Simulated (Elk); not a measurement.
**Bands of CePRuO in the lowest magnetic state tried**

How do the spin channels of CePRuO fill?

Program: Elk 11.2.3 (patched build). Level of theory: PBE with U = 6.00 eV on Ce f; all-electron APW+lo, Dirac cores, scalar-relativistic bands. Results are calculated unless marked as measured.

## 1. The structure

It takes space group P4/nmm (No. 129, tetragonal). The conventional cell has a = 4.021 Å, b = 4.021 Å, c = 8.019 Å, α = 90.00°, β = 90.00°, γ = 90.00°. Nearest to Ce lie 4 O at 2.35 Å. Nearest to P lie 4 Ru at 2.33 Å. Nearest to Ru lie 4 P at 2.33 Å. Nearest to O lie 4 Ce at 2.35 Å. Farther neighbours and most contacts between anions are not listed.

The cell comes from a database of computed structures and need not be the stable phase.

## 2. Ground-state run

Bands and densities of states are read from a converged potential, so the magnetic state comes first.

This is the lowest of the starts that converged (ferro ++).

The last three numbers of an atom's line are a seed field in its sphere. It points against the wanted moment and shrinks by the factor reducebf each loop.

elk.in

```
tasks
  0

xctype
  20

rgkmax
  7.0

nempty
  8

swidth
  0.001837

reducebf
  0.6

epsengy
  1e-05

maxscl
  100

lmaxi
  3

spinpol
  .true.

sppath
  './'

avec
  7.59833930327 0.00000000000 0.00000000000
  0.00000000000 7.59833930327 0.00000000000
  0.00000000000 0.00000000000 15.15411441531

atoms
  4
  'Ce.in'
  2
  0.0000000000 0.5000000000 0.8490630000   0.000000 0.000000 -0.100000
  0.5000000000 0.0000000000 0.1509370000   0.000000 0.000000 -0.100000
  'P.in'
  2
  0.5000000000 0.0000000000 0.6470500000   0.000000 0.000000 0.000000
  0.0000000000 0.5000000000 0.3529500000   0.000000 0.000000 0.000000
  'Ru.in'
  2
  0.0000000000 0.0000000000 0.5000000000   0.000000 0.000000 0.000000
  0.5000000000 0.5000000000 0.5000000000   0.000000 0.000000 0.000000
  'O.in'
  2
  0.5000000000 0.5000000000 0.0000000000   0.000000 0.000000 0.000000
  0.0000000000 0.0000000000 0.0000000000   0.000000 0.000000 0.000000

ngridk
  8 8 4

dft+u
  1 1
  1 3 0.220496 0.000000
```

Started as:

```
$ OMP_NUM_THREADS=4 elk
```

Numbers of over 12 decimals in the logs are rounded to 6 here.

Log:

```text
Warning(init1): few empty states an atom for a second variation :    8.000000000
 they are its basis, with spin, DFT+U, afieldc (12 by default), in Hartree-Fock and RDMFT; 30 and more for pressures
Warning(gndstate): core states of species 1 leak from the muffin-tin :   0.2796426953E-03
Warning(gndstate): core states of species 2 leak from the muffin-tin :   0.1036976970E-02
Warning(gndstate): forces or DFT+U at lmaxo under 8 : 6
  [figures from our tests cut]: type lmaxo 8 and lmaxapw 10

--- INFO.OUT ---
┌─────────────────────────┐
│ Elk code version 11.2.3 │
└─────────────────────────┘

All units are atomic (Hartree, Bohr, etc.)

┌─────────────────────────────────────────────────┐
│ Ground-state run starting from atomic densities │
└─────────────────────────────────────────────────┘

Lattice vectors :
   7.598339303       0.000000000       0.000000000
   0.000000000       7.598339303       0.000000000
   0.000000000       0.000000000       15.15411442

Species : 1 (Ce)
 parameters loaded from : Ce.in
 name : cerium
 nuclear charge    :   -58.00000000
 electronic charge :    58.00000000
 atomic mass :    255415.8431
 muffin-tin radius :    2.668875287
 number of radial points in muffin-tin :   1393
 inner part over the whole radius :   0.9921065882E-02
 number on inner part of muffin-tin    :    995
 approximate nuclear radius :   0.9281611070E-04
 number of mesh points to nuclear radius :    507
 atomic positions (lattice), magnetic fields (Cartesian) :
  1 :   0.25000000  0.25000000  0.34906300    0.00000000  0.00000000 -0.10000000
  2 :  -0.25000000 -0.25000000 -0.34906300    0.00000000  0.00000000 -0.10000000

Species : 2 (P)
 parameters loaded from : P.in
 name : phosphorus
 nuclear charge    :   -15.00000000
 electronic charge :    15.00000000
 atomic mass :    56461.71230
 muffin-tin radius :    1.995806890
 number of radial points in muffin-tin :    793
 inner part over the whole radius :   0.9898780859E-02
 number on inner part of muffin-tin    :    552
 approximate nuclear radius :   0.6081821256E-04
 number of mesh points to nuclear radius :    250
 atomic positions (lattice), magnetic fields (Cartesian) :
  1 :  -0.25000000 -0.25000000  0.14705000    0.00000000  0.00000000  0.00000000
  2 :   0.25000000  0.25000000 -0.14705000    0.00000000  0.00000000  0.00000000

Species : 3 (Ru)
 parameters loaded from : Ru.in
 name : ruthenium
 nuclear charge    :   -44.00000000
 electronic charge :    44.00000000
 atomic mass :    184239.3393
 muffin-tin radius :    2.358680870
 number of radial points in muffin-tin :   1193
 inner part over the whole radius :   0.9978684351E-02
 number on inner part of muffin-tin    :    847
 approximate nuclear radius :   0.8462081736E-04
 number of mesh points to nuclear radius :    424
 atomic positions (lattice), magnetic fields (Cartesian) :
  1 :   0.25000000 -0.25000000  0.00000000    0.00000000  0.00000000  0.00000000
  2 :  -0.25000000  0.25000000  0.00000000    0.00000000  0.00000000  0.00000000

Species : 4 (O)
 parameters loaded from : O.in
 name : oxygen
 nuclear charge    :   -8.000000000
 electronic charge :    8.000000000
 atomic mass :    29165.12205
 muffin-tin radius :    1.715705541
 number of radial points in muffin-tin :    593
 inner part over the whole radius :   0.9860872494E-02
 number on inner part of muffin-tin    :    407
 approximate nuclear radius :   0.5115538663E-04
 number of mesh points to nuclear radius :    173
 atomic positions (lattice), magnetic fields (Cartesian) :
  1 :  -0.25000000  0.25000000  0.50000000    0.00000000  0.00000000  0.00000000
  2 :   0.25000000 -0.25000000  0.50000000    0.00000000  0.00000000  0.00000000

Total number of atoms per unit cell :    8
Total muffin-tin volume :    378.1016795
 ratio of muffin-tin to unit cell volume :   0.4321561307

Spin treatment :
 spin-polarised
 global magnetic field (Cartesian) :    0.000000000       0.000000000       0.000000000
 collinear magnetisation in z-direction

Number of Bravais lattice symmetries :   16
Number of crystal symmetries         :   16
Crystal has inversion symmetry
Real symmetric eigensolver will be used

k-point grid :      8     8     4
k-point offset :    0.000000000       0.000000000       0.000000000
k-point set is reduced with full crystal symmetry group
Total number of k-points :       45

Muffin-tin radius times maximum |G+k| :    7.000000000
 using average radius
Maximum |G+k| for APW functions       :    3.204002774
Maximum (1/2)|G+k|²                   :    5.132816889
Maximum |G| for potential and density :    12.00000000
Constant for pseudocharge density :    8
 order of it for each species :   15  15  15  15
 order of it for pair densities of each species (exact exchange by exxq0 0: 15) :   14   7  11   4
Radial integration step length :    1

G-vector grid sizes :     30    30    60
Number of G-vectors :    25625

Maximum angular momentum used for
 APW functions            :    8
 outer part of muffin-tin :    6
 inner part of muffin-tin :    3

Number of empty states         :     64
Total number of valence states :    208
Total number of core states    :    172

Third-order local-orbitals added for an l without core states : T
Total number of local-orbitals :    116

Exchange-correlation functional :     20     0     0
 Perdew-Burke-Ernzerhof, Phys. Rev. Lett. 77, 3865 (1996)
[...]
Smearing type :    3
 Fermi-Dirac
Smearing width :   0.1837000000E-02
Effective electronic temperature (K) :    580.0787206

Mixing type :    3
 Broyden mixing, J. Phys. A: Math. Gen. 17, L317 (1984)

Kohn-Sham potential initialised from atomic data

┌──────────────────────────────┐
│ Self-consistent loop started │
└──────────────────────────────┘

┌─────────────────┐
│ Loop number : 1 │
└─────────────────┘

Energies :
 Fermi                       :     0.280587
 sum of occupied eigenvalues :     -16790.357747884
 electron kinetic            :      29246.907279698
 core electron kinetic       :      28830.973265126
 Coulomb                     :     -56127.352816792
 Coulomb potential           :     -45153.438565653
 nuclear-nuclear             :     -2842.2001899971
 electron-nuclear            :     -61476.632639832
 Hartree                     :      8191.4800130373
 Madelung                    :     -33550.633533965
 xc potential                :     -883.81831571791
 xc effective B-field        :    -0.56307135255449E-03
 external B-field            :      0.000000
 exchange                    :     -737.10342939898
 correlation                 :     -12.853119773356
 DFT+U                       :     0.35052656898743E-03
 electron entropic           :    -0.87647388808193E-03
 total energy                :     -27630.402612213
 (external B-field energy excluded from total)

Density of states at Fermi energy :    79.43158992
 (states/Hartree/unit cell)

Estimated indirect band gap :   0.9487622780E-03
 from k-point 10 to k-point 8
Estimated direct band gap   :   0.1123810105E-02
 at k-point 10

Charges :
 core                        :    172.0000000
 valence                     :    78.00000000
 interstitial                :    14.40997387
 muffin-tins (core leakage)
  species : 1 (Ce)
   atom 1                    :    54.15382122     (  0.3793712036E-03)
   atom 2                    :    54.15382122     (  0.3793712036E-03)
  species : 2 (P)
   atom 1                    :    13.14954702     (  0.1059372480E-02)
   atom 2                    :    13.14954702     (  0.1059372480E-02)
  species : 3 (Ru)
   atom 1                    :    42.21036709     ( -0.1163898844E-07)
   atom 2                    :    42.21036709     ( -0.1163898844E-07)
  species : 4 (O)
   atom 1                    :    8.281277732     ( -0.2518787636E-06)
   atom 2                    :    8.281277732     ( -0.2518787636E-06)
 total in muffin-tins        :    235.5900261
 total calculated charge     :    249.9951041
 total charge                :    250.0000000
 error                       :   0.4895911964E-02

Moments :
 interstitial                :   0.1141240406
 muffin-tins
  species : 1 (Ce)
   atom 1                    :   0.1022101776
   atom 2                    :   0.1022101776
  species : 2 (P)
   atom 1                    :  -0.4799466668E-02
   atom 2                    :  -0.4799466668E-02
  species : 3 (Ru)
   atom 1                    :   0.6634344725E-02
   atom 2                    :   0.6634344725E-02
  species : 4 (O)
   atom 1                    :  -0.2077571068E-01
   atom 2                    :  -0.2077571068E-01
 total in muffin-tins        :   0.1665386899
 total moment                :   0.2806627305

[... earlier loops left out ...]

┌──────────────────┐
│ Loop number : 32 │
└──────────────────┘

Energies :
 Fermi                       :     0.367244
 sum of occupied eigenvalues :     -16782.047604834
 electron kinetic            :      29289.815670550
 core electron kinetic       :      28837.560140961
 Coulomb                     :     -56167.279990603
 Coulomb potential           :     -45090.846052498
 nuclear-nuclear             :     -2842.2001899971
 electron-nuclear            :     -61619.784294317
 Hartree                     :      8294.7044937114
 Madelung                    :     -33621.856964354
 xc potential                :     -980.95632391277
 xc effective B-field        :    -0.60898574501795E-01
 external B-field            :      0.000000
 exchange                    :     -739.35363496895
 correlation                 :     -12.888231988506
 DFT+U                       :     0.200850
 electron entropic           :    -0.90486590855906E-03
 total energy                :     -27629.506242088
 (external B-field energy excluded from total)

Density of states at Fermi energy :    84.26547756
 (states/Hartree/unit cell)

Estimated indirect band gap :   0.2778613423E-03
 from k-point 16 to k-point 36
Estimated direct band gap   :   0.6993242461E-03
 at k-point 36

Charges :
 core                        :    172.0000000
 valence                     :    78.00000000
 interstitial                :    13.49485519
 muffin-tins (core leakage)
  species : 1 (Ce)
   atom 1                    :    55.46213677     (  0.2796426953E-03)
   atom 2                    :    55.46213677     (  0.2796426953E-03)
  species : 2 (P)
   atom 1                    :    12.84425976     (  0.1036976970E-02)
   atom 2                    :    12.84425976     (  0.1036976970E-02)
  species : 3 (Ru)
   atom 1                    :    42.43186903     ( -0.2754115869E-07)
   atom 2                    :    42.43186903     ( -0.2754115869E-07)
  species : 4 (O)
   atom 1                    :    7.514306844     ( -0.2506653778E-06)
   atom 2                    :    7.514306844     ( -0.2506653778E-06)
 total in muffin-tins        :    236.5051448
 total calculated charge     :    249.9956969
 total charge                :    250.0000000
 error                       :   0.4303081860E-02

Moments :
 interstitial                :   0.8757623459E-01
 muffin-tins
  species : 1 (Ce)
   atom 1                    :   0.9651825486
   atom 2                    :   0.9651825486
  species : 2 (P)
   atom 1                    :  -0.1219343104E-02
   atom 2                    :  -0.1219343104E-02
  species : 3 (Ru)
   atom 1                    :   0.9219741789E-02
   atom 2                    :   0.9219741789E-02
  species : 4 (O)
   atom 1                    :  -0.1444202798E-01
   atom 2                    :  -0.1444202798E-01
 total in muffin-tins        :    1.917481839
 total moment                :    2.005058073

┌──────────────────────────────┐
│ Self-consistent loop stopped │
└──────────────────────────────┘

Warning : core states of species 1 leak from the muffin-tin :   0.2796426953E-03

Warning : core states of species 2 leak from the muffin-tin :   0.1036976970E-02

Warning : forces or DFT+U at lmaxo under 8 : 6

Wrote STATE.OUT
```

Run time: 25 min. Hardware: 4 threads of Arm Neoverse V1, shared host; peak memory 0.82 GiB; 1.5 h of CPU time.

Spin moment in the muffin-tin sphere by atom:

| atom | spin moment in the muffin-tin sphere (μB) |
| --- | --- |
| Ce1 | 0.965 |
| Ce2 | 0.965 |
| P3 | -0.001 |
| P4 | -0.001 |
| Ru5 | 0.009 |
| Ru6 | 0.009 |
| O7 | -0.014 |
| O8 | -0.014 |

This step gave:

| Item | Value |
| --- | --- |
| density of states at the Fermi level | 3.097 states/eV/cell |
| moment between the spheres | 0.08758 μB |
| magnetization | 2.005 μB |
| final state | ferromagnetic |

(Part 1 of 2 ends here.)

[Logs and program files are shortened in this print: banners, set-up blocks, solver, clock and traceback lines can be left out without a mark of their own.]

[Logs are printed without paths, hosts, clocks, repeated set-up lines and the standing remarks that a program may print on its own settings, such as how far it seeks lower states.]

[Hosts, paths, dates, database ids (printed as entryN), source tags and the programs' standing remarks are cut or masked in the printed files.]

[Where a cell is said to come from a database of computed structures, the database is the Materials Project.]
